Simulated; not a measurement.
# Collinear magnetic orders of hypothetical CoRu3N

Does hypothetical CoRu3N prefer parallel or opposed moments?

Method: PBE; plane-wave spin-polarised DFT, collinear, default PAW files, relaxation of atoms and cell.

## 1. The starting structure

The structure is cubic, space group Pm-3m (No. 221). The conventional cell has a = 3.971 Å, b = 3.971 Å, c = 3.971 Å, α = 90.00°, β = 90.00°, γ = 90.00°. Nearest to Ru lie 2 N at 1.99 Å. Co has 12 Ru at 2.81 Å nearest. Nearest to N lie 6 Ru at 1.99 Å. invented: Fe3RhN (Pm-3m) with Co for Rh, Ru for Fe. Farther neighbours and most contacts between anions are not listed.

## 2. Coarse relaxation

Cell and atoms are relaxed together, until forces and stress fall under their thresholds.

The input, input.yaml:

```yaml
crystal:
  lattice:
    - [3.971108, 0.0, 0.0]
    - [0.0, 3.971108, 0.0]
    - [0.0, 0.0, 3.971108]
  atoms:
    - { symbol: Ru, position: [0.0, 0.5, 0.5] }
    - { symbol: Ru, position: [0.5, 0.5, 0.0] }
    - { symbol: Ru, position: [0.5, 0.0, 0.5] }
    - { symbol: Co, position: [0.0, 0.0, 0.0], spin: 2.0 }
    - { symbol: "N", position: [0.5, 0.5, 0.5] }
magnetization:
  spin_polarized: true
kpoints:
  mp_grid: { grid: [6, 6, 6] }
hamiltonian:
  xc: pbe
scf:
  occupations: { method: fermi_dirac, width: 0.15 }
  lower_state_search: "off"
relax:
  adjacent_minimum: "off"
  f_tol: 0.05
  max_steps: 40
  cell: { stress_tol: 0.5 }
```

Run with:

```bash
$ dft run input.yaml --threads 2 --pin off --max-ram 5120MiB --backend cpu --events-out ev --progress --plain --runs-dir out
```

Numbers of over 12 decimals in the logs are rounded to 6 here.

Output:

```text
band count auto-derived: 45 (N_el = 70.0; filled up to band 35; 44 by the electrons, moments and atoms)
Engine: dft, aarch64-unknown-linux-gnu
Pseudopotentials: kind: paw
Pseudopotential: Ru, paw, valence charge 16, recommended cutoff 420 eV (normal), Ru.paw
Pseudopotential: Co, paw, valence charge 17, recommended cutoff 420 eV (normal), Co.paw
Pseudopotential: N, paw, valence charge 5, recommended cutoff 420 eV (normal), N.paw
Functional definition: PBE
  parameter kappa = 0.804
  parameter beta = 0.066725
  exchange = pbe_x(kappa = kappa, mu = beta*pi^2/3)
  correlation = pbe_c(beta = beta)
Crystal: 5 atoms, lattice volume = 62.623 Å³
Basis set: ecut = 420 eV, 1237 PW (Γ), exchange–correlation on 54×54×54 points (8 copies of the dense FFT grid, shifted against one another)
Bands: 45, of which v1, the nominal top of the filled ones, is band 35 counted from 1 (34 counted from 0)
Symmetry: 48 space group operations
Space group: Pm-3m (ITA 221), of the structure as read, at distance tolerance 4.0e-5 Å
Magnetic group: BNS 221.92 (UNI 1594), of the structure as read, at distance tolerance 4.0e-5 Å
k-points: 20 of 216
Non-local potential: Ru, projectors of the file, l = 0: 3, l = 1: 2, l = 2: 2, l = 3: 1
Non-local potential: Co, projectors of the file, l = 0: 3, l = 1: 2, l = 2: 3, l = 3: 1
Non-local potential: N, projectors of the file, l = 0: 2, l = 1: 2, l = 2: 1
PAW form: soft (Blöchl's): semilocal exchange-correlation on the pseudo side does not see the compensation charge
PAW one-centre angular grid: Ru, 590 points (default); XC on 64 Gauss nodes
PAW one-centre angular grid: Co, 590 points (default); XC on 64 Gauss nodes
PAW one-centre angular grid: N, 110 points (default); XC on 64 Gauss nodes
Initial density: superposition of atomic densities (chi_scale 0.1, normalization cell, long waves kept (reshape's long-wave potential 0.05 eV rms))
Starting moments: Σ|m| = 2 μB on 1 of 5 sites
Initial wavefunctions: pseudopotential atomic-orbital guess
Functional: x = pbe(κ = 0.804, μ = 0.219515), c = pbe(β = 0.066725)
SCF iter   1: F=—  HF=-23162.591729 eV  |F-HF|=—  |Δ(HF+E_count)|=         —  Δρ=3.15e-1 (↑1.30e-1 ↓3.15e-1)  dr2=1.32e2  dr2_m=6.26e0  M=0.167 μB ∫|m|=0.203 μB  β_m=0.30  ethr=3.10e-3  ⟨swp⟩=5.3  Hψ=5762  notcnv=0
preconditioner: auto → Kerker (q_TF=auto, 2.779 Å⁻¹)  [metal: Δε(μ)=0.028 eV  Ē_g=8.864 eV  σ=0.150 eV  W_gap=0.05  n_scr=26 (ndim 8)  ℏωp=28.9 eV  f_vac=0.000  D(μ)=5.03/eV (n_scr^D=56)]
spin=Collinear: Kerker preconditioning applied to the charge; magnetization (m = ρ↑ − ρ↓) channel mixes plain (no charge-response kernel on spin).
SCF iter   2: F=—  HF=-23147.269363 eV  |F-HF|=—  |Δ(HF+E_count)|=    1.53e1  Δρ=1.05e-1 (↑9.29e-2 ↓1.05e-1)  dr2=1.14e1  dr2_m=5.09e-2  M=1.679 μB ∫|m|=1.717 μB  β_m=1.00  ethr=3.10e-3  ⟨swp⟩=3.5  Hψ=4659  notcnv=0  defer=6
SCF iter   3: F=—  HF=-23146.125792 eV  |F-HF|=—  |Δ(HF+E_count)|=    1.14e0  Δρ=1.10e-1 (↑3.94e-2 ↓1.10e-1)  dr2=2.11e1  dr2_m=1.21e0  M=0.870 μB ∫|m|=0.981 μB  β_m=0.30  ethr=3.10e-3  ⟨swp⟩=2.4  Hψ=3939  notcnv=0  defer=2
SCF iter   4: F=—  HF=-23149.999795 eV  |F-HF|=—  |Δ(HF+E_count)|=    3.87e0  Δρ=3.26e-1 (↑2.41e-1 ↓3.26e-1)  dr2=1.95e2  dr2_m=1.11e0  M=2.241 μB ∫|m|=2.269 μB  β_m=1.00  ethr=3.10e-3  ⟨swp⟩=3.3  Hψ=3552  notcnv=0  defer=12
SCF iter   5: F=—  HF=-23145.429047 eV  |F-HF|=—  |Δ(HF+E_count)|=    4.57e0  Δρ=1.58e-1 (↑2.58e-2 ↓1.58e-1)  dr2=2.21e1  dr2_m=3.09e0  M=0.891 μB ∫|m|=0.948 μB  β_m=0.30  ethr=3.10e-3  ⟨swp⟩=3.1  Hψ=4075  notcnv=0
SCF iter   6: F=—  HF=-23144.479941 eV  |F-HF|=—  |Δ(HF+E_count)|=   9.49e-1  Δρ=9.21e-3 (↑9.21e-3 ↓9.11e-3)  dr2=1.12e-1  dr2_m=1.07e-2  M=1.758 μB ∫|m|=1.812 μB  β_m=1.00  ethr=3.10e-3  ⟨swp⟩=2.1  Hψ=2379  notcnv=0  defer=13
[...]
SCF iter  27: F=-23144.598365 eV  HF=-23144.598365 eV  |F-HF|=6.51e-8  |Δ(HF+E_count)|=   1.78e-9  Δρ=8.67e-6 (↑2.42e-6 ↓8.67e-6)  dr2=7.07e-8  dr2_m=6.02e-9  M=2.805 μB ∫|m|=2.961 μB  ethr=1.43e-10  ⟨swp⟩=2.5  Hψ=3561  notcnv=0
SCF 1 converged in 27 iterations: F = -23144.598365 eV  dr2 = 7.07e-8
[... from here on, the SCF cycles and remarks between the steps are left out ...]
relax step   1: F+E_penalty+E_count = -23144.59836477 eV  Δ(F+E_penalty+E_count) = +0.000e0 eV  max|allowed force component| = 3.189e-28 eV/Å  Δτ_max = 0.0000 Å  P = -0.042 GPa  Ω = 62.623 Å³  (27 SCF iters, dr2 threshold 1.00e-7 eV, accepted)
[...]
Starting moments: Σ|m| = 2 μB on 1 of 5 sites; this step starts from the density that it was given
[...]
eigensolver tolerance schedule: the retry pair's looser diagonalisation over-reported the residual by 1568.56 of it (diagonalisation noise at 0.12 of the residual, at the tolerance the schedule requests for it); recorded, not acted on — ethr = c·dr2/N_el stays at c = 1.0e-1
[...]
spin=Collinear: Kerker preconditioning applied to the charge; magnetization (m = ρ↑ − ρ↓) channel mixes plain (no charge-response kernel on spin).
[...]
SCF 2 converged in 3 iterations: F = -23144.598365 eV  dr2 = 3.64e-9
relax step   2: F+E_penalty+E_count = -23144.59836483 eV  Δ(F+E_penalty+E_count) = -5.973e-8 eV  max|allowed force component| = 5.066e-28 eV/Å  Δτ_max = 0.0000 Å  P = -0.042 GPa  Ω = 62.623 Å³  stress off target by 4.23e-2 GPa  SCF on the basis re-selected at this cell (its energy is not comparable with the rows above)  (3 SCF iters)
basis re-selected at this cell: Δ(F+E_penalty+E_count) = -5.973e-8 eV, ΔP = -0.000 GPa vs the last step (what re-selecting the basis moved, of the pressure what is left beyond the Pulay correction that the steps carried, after the strain that the cell walked since its last selection, with what the two solves' SCF thresholds leave and, on support functions, any second-order correction that the steps lacked; it is no m [...]
SCF converged after 3 iterations
Magnetization: 2.8050 μB (36.4025 up, 33.5975 down)
Absolute magnetization: 2.9608 μB (∫|ρ↑−ρ↓|, with the PAW one-centre terms)
Spin contamination: 0.1661 ħ² per cell (⟨S²⟩ above its minimum at these occupations)
Per-site moments (μB) at R_I (Å): [(0.239632, 0.819041), (0.239632, 0.819041), (0.239632, 0.819041), (1.973432, 1.158299), (-0.013356, 0.819041)]
Free energy (F): -23144.598365 eV
Harris-Foulkes:  -23144.598365 eV  (|F-HF|=3.07e-9)
Internal energy: -23144.101434 eV  (E = F + TS)
E sigma→0 (E₀):  -23144.349899 eV
Entropy (-TS):   -0.496931 eV (-99.386 meV/atom)
Fermi energy:    19.624024 eV
--- Per-component energies (eV) ---
  E_band       = -534.738617
  E_kinetic    = 2123.161394
  E_local      = -7471.547817  (includes V_loc(G=0)·N_el)
  E_nonlocal   = 1538.407897
  E_hartree    = 2722.825103
  E_xc         = -786.744766
  E_vxc        = -993.975020  (∫ρ·V_xc dr)
  E_paw        = -12027.701058  (= ΣΔE_a)
  E_vpaw       = -1176.437118  (= ΣTr[D̂ρ^β])
  E_aug_tail   = -0.000233  (compensation charges beyond the density's cutoff)
  E_ewald      = -9242.501954
  E_smearing   = -0.496931  (= −TS)
  E_closure    = -0.000000  (closes the sum)
  Σ components = -23144.598365   (vs F -23144.598365, Δ=0.00e0)
--- Forces (eV/Å), atoms counted from 1 ---
  atom   1  Ru    -0.00000000     0.00000000    -0.00000000
  atom   2  Ru    -0.00000000     0.00000000     0.00000000
  atom   3  Ru    -0.00000000     0.00000000     0.00000000
  atom   4  Co     0.00000000    -0.00000000    -0.00000000
  atom   5  N     -0.00000000     0.00000000     0.00000000
  max |Σ_I F_I| component: 1.21e-27 eV/Å
--- Stress (GPa, compression-positive) ---
       -0.042275      -0.000000       0.000000
       -0.000000      -0.042275       0.000000
        0.000000       0.000000      -0.042275
  P = ⅓ Tr σ = -0.0423 GPa (-0.423 kbar)
--- Relaxed structure (1 steps of the walk, 1 accepted, 1 SCFs on fresh bases) ---
  F+E_penalty+E_count = -23144.59836483 eV   max|allowed force component| = 5.066e-28 eV/Å   (the final SCF, on the basis selected at the relaxed cell)
  cell:  # Å, volume = 62.6232 Å³
    - [3.971108, 0.0, 0.0]
    - [0.0, 3.971108, 0.0]
    - [0.0, 0.0, 3.971108]
  atoms:
    - { symbol: Ru, position: [0.0, 0.500000, 0.500000] }
    - { symbol: Ru, position: [0.500000, 0.500000, 0.0] }
    - { symbol: Ru, position: [0.500000, 0.0, 0.500000] }
    - { symbol: Co, position: [0.0, 0.0, 0.0] }
    - { symbol: N, position: [0.500000, 0.500000, 0.500000] }
```

Elapsed: 9.1 s, on 2 threads of Arm Neoverse V2, shared host; peak memory 0.4 GiB; 18 s of CPU time.

Little changed from the start: no atom moved by 0.005 Å and no cell edge by 0.1 %.

## 3. Relaxation

Against step 2, at the same geometry, the k-mesh and the force threshold change.

Edit input.yaml of step 2 so:

```diff
@@ -14,3 +14,3 @@
 kpoints:
-  mp_grid: { grid: [6, 6, 6] }
+  mp_grid: { grid: [10, 10, 10] }
 hamiltonian:
@@ -22,4 +22,4 @@
   adjacent_minimum: "off"
-  f_tol: 0.05
-  max_steps: 40
-  cell: { stress_tol: 0.5 }
+  f_tol: 0.01
+  max_steps: 60
+  cell: {}
```

Output:

```text
[...]
Crystal: 5 atoms, lattice volume = 62.623 Å³
Basis set: ecut = 420 eV, 1237 PW (Γ), exchange–correlation on 54×54×54 points (8 copies of the dense FFT grid, shifted against one another)
Bands: 45, of which v1, the nominal top of the filled ones, is band 35 counted from 1 (34 counted from 0)
Symmetry: 48 space group operations
[...]
k-points: 56 of 1000
[...]
Starting moments: Σ|m| = 2 μB on 1 of 5 sites
[...]
SCF iter   1: F=—  HF=-23162.590646 eV  |F-HF|=—  |Δ(HF+E_count)|=         —  Δρ=3.15e-1 (↑1.30e-1 ↓3.15e-1)  dr2=1.32e2  dr2_m=6.26e0  M=0.169 μB ∫|m|=0.204 μB  β_m=0.30  ethr=3.10e-3  ⟨swp⟩=5.3  Hψ=16122  notcnv=0
[...]
SCF iter  26: F=-23144.602330 eV  HF=-23144.602330 eV  |F-HF|=6.95e-8  |Δ(HF+E_count)|=   2.11e-8  Δρ=8.97e-6 (↑2.48e-6 ↓8.97e-6)  dr2=7.93e-8  dr2_m=6.57e-9  M=2.798 μB ∫|m|=2.955 μB  ethr=1.43e-10  ⟨swp⟩=2.4  Hψ=14627  notcnv=0
SCF 1 converged in 26 iterations: F = -23144.602330 eV  dr2 = 7.93e-8
[...]
relax step   1: F+E_penalty+E_count = -23144.60232976 eV  Δ(F+E_penalty+E_count) = +0.000e0 eV  max|allowed force component| = 4.405e-28 eV/Å  Δτ_max = 0.0000 Å  P = -0.059 GPa  Ω = 62.623 Å³  (26 SCF iters, dr2 threshold 1.00e-7 eV, accepted)
[...]
relax step   2: F+E_penalty+E_count = -23144.60235632 eV  Δ(F+E_penalty+E_count) = -2.655e-5 eV  max|allowed force component| = 2.693e-29 eV/Å  Δτ_max = 0.0000 Å  P = +0.007 GPa  Ω = 62.607 Å³  energy of the carried Pulay correction = +2.385e-5 eV  (8 SCF iters, dr2 threshold 8.59e-9 eV, accepted)
[...]
relax step   3: F+E_penalty+E_count = -23144.60232311 eV  Δ(F+E_penalty+E_count) = +3.320e-5 eV  max|allowed force component| = 1.155e-28 eV/Å  Δτ_max = 0.0000 Å  P = +0.007 GPa  Ω = 62.607 Å³  stress off target by 6.96e-3 GPa  SCF on the basis re-selected at this cell (its energy is not comparable with the rows above)  (5 SCF iters)
basis re-selected at this cell: Δ(F+E_penalty+E_count) = +3.320e-5 eV, ΔP = -0.000 GPa vs the last step (what re-selecting the basis moved, of the pressure what is left beyond the Pulay correction that the steps carried, after the strain that the cell walked since its last selection, with what the two solves' SCF thresholds leave and, on support functions, any second-order correction that the steps lacked; it is no m [...]
SCF converged after 5 iterations
Magnetization: 2.7963 μB (36.3982 up, 33.6018 down)
Absolute magnetization: 2.9534 μB (∫|ρ↑−ρ↓|, with the PAW one-centre terms)
[...]
Per-site moments (μB) at R_I (Å): [(0.237018, 0.818970), (0.237018, 0.818970), (0.237018, 0.818970), (1.976475, 1.158198), (-0.012736, 0.818970)]
Free energy (F): -23144.602323 eV
[...]
Internal energy: -23144.106905 eV  (E = F + TS)
E sigma→0 (E₀):  -23144.354614 eV
Entropy (-TS):   -0.495418 eV (-99.084 meV/atom)
Fermi energy:    19.627504 eV
[...]
--- Stress (GPa, compression-positive) ---
        0.006961      -0.000000       0.000000
        0.000000       0.006961       0.000000
        0.000000       0.000000       0.006961
  P = ⅓ Tr σ = 0.0070 GPa (0.070 kbar)
--- Relaxed structure (2 steps of the walk, 2 accepted, 1 SCFs on fresh bases) ---
[...]
cell:  # Å, volume = 62.6068 Å³
    - [3.970761, 0.0, 0.0]
    - [0.0, 3.970761, 0.0]
    - [0.0, 0.0, 3.970761]
  atoms:
    - { symbol: Ru, position: [0, 0.5, 0.5] }
    - { symbol: Ru, position: [0.5, 0.5, 0] }
    - { symbol: Ru, position: [0.5, 0, 0.5] }
    - { symbol: Co, position: [0, 0, 0] }
    - { symbol: N, position: [0.5, 0.5, 0.5] }
```

The job ended after 32 s (2 threads; peak memory 0.5 GiB; 63 s of CPU time).

Little changed from the start: no atom moved by 0.005 Å and no cell edge by 0.1 %.

## 4. Start 1: ferro +

The first start has every moment pointing the same way.

input.yaml, the sections that differ from step 3:

```yaml
crystal:
  lattice:
    - [3.97076141, 0.0, 0.0]
    - [0.0, 3.97076141, 0.0]
    - [0.0, 0.0, 3.97076141]
  atoms:
    - { symbol: Ru, position: [0.0, 0.5, 0.5] }
    - { symbol: Ru, position: [0.5, 0.5, 0.0] }
    - { symbol: Ru, position: [0.5, 0.0, 0.5] }
    - { symbol: Co, position: [0.0, 0.0, 0.0], spin: 2.0 }
    - { symbol: "N", position: [0.5, 0.5, 0.5] }
checkpoint:
  write: ground.run
  compress: false
  write_wavefunctions: false
  write_every: 100000
# magnetization, kpoints, hamiltonian, scf: as in step 3
# relax: removed
```

Output:

```text
[...]
Crystal: 5 atoms, lattice volume = 62.607 Å³
Basis set: ecut = 420 eV, 1237 PW (Γ)
Bands: 45, of which v1, the nominal top of the filled ones, is band 35 counted from 1 (34 counted from 0)
Symmetry: 48 space group operations
[...]
k-points: 56 of 1000
[...]
Starting moments: Σ|m| = 2 μB on 1 of 5 sites
[...]
SCF iter   1: F=—  HF=-23162.590178 eV  |F-HF|=—  |Δ(HF+E_count)|=         —  Δρ=3.15e-1 (↑1.30e-1 ↓3.15e-1)  dr2=1.32e2  dr2_m=6.26e0  M=0.169 μB ∫|m|=0.204 μB  β_m=0.30  ethr=3.10e-3  ⟨swp⟩=5.3  Hψ=16122  notcnv=0
[...]
SCF iter  26: F=-23144.602745 eV  HF=-23144.602745 eV  |F-HF|=2.33e-8  |Δ(HF+E_count)|=   1.14e-7  Δρ=4.18e-6 (↑4.18e-6 ↓3.16e-6)  dr2=2.67e-8  dr2_m=4.72e-10  M=2.796 μB ∫|m|=2.954 μB  ethr=1.43e-10  ⟨swp⟩=1.8  Hψ=11823  notcnv=0
SCF 1 converged in 26 iterations: F = -23144.602745 eV  dr2 = 2.67e-8
[...]
SCF converged after 26 iterations
Magnetization: 2.7965 μB (36.3982 up, 33.6018 down)
Absolute magnetization: 2.9536 μB (∫|ρ↑−ρ↓|, with the PAW one-centre terms)
[...]
Per-site moments (μB) at R_I (Å): [(0.237041, 0.818970), (0.237041, 0.818970), (0.237041, 0.818970), (1.976561, 1.158198), (-0.012745, 0.818970)]
Free energy (F): -23144.602745 eV
[...]
Internal energy: -23144.107331 eV  (E = F + TS)
E sigma→0 (E₀):  -23144.355038 eV
Entropy (-TS):   -0.495414 eV (-99.083 meV/atom)
Fermi energy:    19.627521 eV
[...]
```

Run time: 19 s. Hardware: 2 threads; peak memory 0.47 GiB; 37 s of CPU time.

Site moment by atom:

```tsv
atom	site moment (μB)
Ru1	0.24
Ru2	0.24
Ru3	0.24
Co4	1.98
N5	-0.01
```

The run ends ferromagnetic, with moments up to 1.98 μB.

## 5. Order 2, typed as antiferro q=(0,1/2,1/2) +−

Wavevectors q are in fractions of the reciprocal vectors of the first cell as typed.

Now an order with opposed moments, at the same cutoff and smearing.

The cell is doubled to 10 atoms to hold this order.

input.yaml, the sections that differ from step 4:

```yaml
crystal:
  lattice:
    - [3.97076141, 0.0, 0.0]
    - [0.0, 7.94152282, 0.0]
    - [0.0, 3.97076141, 3.97076141]
  atoms:
    - { symbol: Ru, position: [0.0, 0.0, 0.5] }
    - { symbol: Ru, position: [0.0, 0.5, 0.5] }
    - { symbol: Ru, position: [0.5, 0.25, 0.0] }
    - { symbol: Ru, position: [0.5, 0.75, 0.0] }
    - { symbol: Ru, position: [0.5, 0.75, 0.5] }
    - { symbol: Ru, position: [0.5, 0.25, 0.5] }
    - { symbol: Co, position: [0.0, 0.0, 0.0], spin: 2.0 }
    - { symbol: Co, position: [0.0, 0.5, 0.0], spin: -2.0 }
    - { symbol: "N", position: [0.5, 0.0, 0.5] }
    - { symbol: "N", position: [0.5, 0.5, 0.5] }
kpoints:
  mp_grid: { grid: [10, 5, 10] }
# magnetization, hamiltonian, scf, checkpoint: as in step 4
```

Output:

```text
[...]
Crystal: 10 atoms, lattice volume = 125.214 Å³
Basis set: ecut = 420 eV, 2465 PW (Γ)
Bands: 88, of which v1, the nominal top of the filled ones, is band 70 counted from 1 (69 counted from 0)
Symmetry: 16 space group operations
[...]
k-points: 72 of 500
[...]
Starting moments: Σ|m| = 4 μB on 2 of 10 sites
Starting magnetic order: antiferromagnet; a translation exchanges its spin sublattices: spin-degenerate at every k-point
[...]
SCF iter   1: F=—  HF=-46325.180919 eV  |F-HF|=—  |Δ(HF+E_count)|=         —  Δρ=2.41e-1 (↑2.41e-1 ↓2.41e-1)  dr2=2.63e2  dr2_m=1.25e1  M=0.000 μB ∫|m|=0.311 μB  β_m=0.30  ethr=3.10e-3  ⟨swp⟩=5.1  Hψ=19665  notcnv=0  defer=43
[...]
SCF iter  12: F=—  HF=-46289.298271 eV  |F-HF|=—  |Δ(HF+E_count)|=   1.64e-2  Δρ=1.57e-3 (↑1.57e-3 ↓1.57e-3)  dr2=7.41e-3  dr2_m=1.16e-3  M=0.000 μB ∫|m|=3.959 μB  β_m=0.30  ethr=2.61e-7  ⟨swp⟩=2.6  Hψ=11701  notcnv=0  defer=113
[...]
spin-set hold released at iteration 12 (site moments contracting): the magnetisation degrees of freedom join the quasi-Newton model from the next iteration; the mixer history was flushed
SCF iter  13: F=—  HF=-46289.316695 eV  |F-HF|=—  |Δ(HF+E_count)|=   1.84e-2  Δρ=7.15e-3 (↑7.15e-3 ↓7.15e-3)  dr2=8.37e-2  dr2_m=3.87e-2  M=0.000 μB ∫|m|=4.130 μB  β_m=0.65  ethr=2.61e-7  ⟨swp⟩=2.2  Hψ=11818  notcnv=0  defer=113  recentre
[...]
SCF iter  25: F=-46289.341727 eV  HF=-46289.341727 eV  |F-HF|=7.57e-10  |Δ(HF+E_count)|=   2.69e-9  Δρ=4.65e-7 (↑4.65e-7 ↓4.65e-7)  dr2=8.93e-10  dr2_m=5.53e-11  M=0.000 μB ∫|m|=4.301 μB  ethr=7.14e-11  ⟨swp⟩=7.6  Hψ=14872  notcnv=0
SCF 1 converged in 25 iterations: F = -46289.341727 eV  dr2 = 8.93e-10
[...]
SCF converged after 25 iterations
Magnetization: 0.0000 μB (70.0000 up, 70.0000 down)
Absolute magnetization: 4.3106 μB (∫|ρ↑−ρ↓|, with the PAW one-centre terms)
[...]
Per-site moments (μB) at R_I (Å): [(4.581259853159342e-17, 0.818970), (-4.177730431127814e-17, 0.818970), (1.1353873512224802e-16, 0.818970), (-7.064116979960372e-17, 0.818970), (-5.44937328730208e-17, 0.818970), (5.5269479183807016e-17, 0.818970), (1.944397, 1.158198), (-1.944397, 1.158198), (6.764234791803646e-17, 0.818970), (-7.799728320373468e-17, 0.818970)]
Free energy (F): -46289.341727 eV
[...]
Internal energy: -46288.465437 eV  (E = F + TS)
E sigma→0 (E₀):  -46288.903582 eV
Entropy (-TS):   -0.876290 eV (-87.629 meV/atom)
Fermi energy:    19.663744 eV
[...]
```

Wall time 58 s (2 threads); peak memory 1.1 GiB; 1.9 min of CPU time.

Site moment by atom:

```tsv
atom	site moment (μB)
Ru1	0.00
Ru2	0.00
Ru3	0.00
Ru4	0.00
Ru5	0.00
Ru6	0.00
Co7	1.94
Co8	-1.94
N9	0.00
N10	0.00
```

The run ends antiferromagnetic, with moments up to 1.94 μB, 13.6 meV an atom below the first run in free energy.

(Continued in part 2 of 2.)

[Logs and program files are shortened in this print: banners, set-up blocks, solver, clock and traceback lines can be left out without a mark of their own.]

[Logs are printed without paths, hosts, clocks, repeated set-up lines and the standing remarks that a program may print on its own settings, such as how far it seeks lower states.]

[Hosts, paths, dates, database ids (printed as entryN), source tags and the programs' standing remarks are cut or masked in the printed files.]

[Where a cell is said to come from a database of computed structures, the database is the Materials Project.]
